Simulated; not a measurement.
**Lattice dynamics of CeO2 (Fm-3m)**

Symmetry: Fm-3m, No. 225, cubic system. Conventional cell: a = 5.410 Å, b = 5.410 Å, c = 5.410 Å, α = 90.00°, β = 90.00°, γ = 90.00°. Nearest to Ce lie 8 O at 2.34 Å. Nearest to O lie 4 Ce at 2.34 Å. Farther neighbours and most contacts between anions are not listed.

| Quantity | Value |
| --- | --- |
| method | DFT PBEsol+U, scalar-relativistic, plane waves, PAW |
| program | unnamed code |
| settings of one run | cutoff 420 eV, 8×8×8 k-mesh, fixed occupations, U eff Ce: 5.0 eV, PAW set soft 2, Hubbard terms Ce f U_eff 5 eV |
| cost | 4 runs, 28 s in all on 4 threads of Intel Xeon Platinum 8375C at 2.90GHz (Ice Lake), shared host (the runs of this entry) |
| notes | Spin-orbit coupling is left out, which can matter for the heavy elements here. With the macroscopic field of the longitudinal modes the top of the zone-centre spectrum lies at 552 cm⁻¹, against 447 cm⁻¹ without it. These are harmonic frequencies at zero temperature: anharmonic shifts, linewidths and thermal expansion are left out. |
| space group after relaxation (within 0.01 Å) | Fm-3m |
| volume per atom | 13.2 Å³ |
| gap on the k-mesh | 2.38 eV |
| highest optical mode at the zone centre (no LO-TO term) | 447 cm⁻¹ |
| top of the zone-centre spectrum with the field | 552 cm⁻¹ |
| lowest optical zone-centre mode | 280 cm⁻¹ |
| mean high-frequency dielectric constant | 6.49 |
| mean static dielectric constant | 25.3 |
| largest Born charge (third of the trace) | 5.55 e |
| imaginary modes at Γ (the only wavevector solved) | none |

The structure is stable against zone-centre distortions, since no mode there is imaginary; other wavevectors were not solved, so zone-boundary instabilities are untested. Without the field, the optical modes at Γ span 280 to 447 cm⁻¹.

[Hosts, paths, dates, database ids (printed as entryN), source tags and the programs' standing remarks are cut or masked in the printed files.]
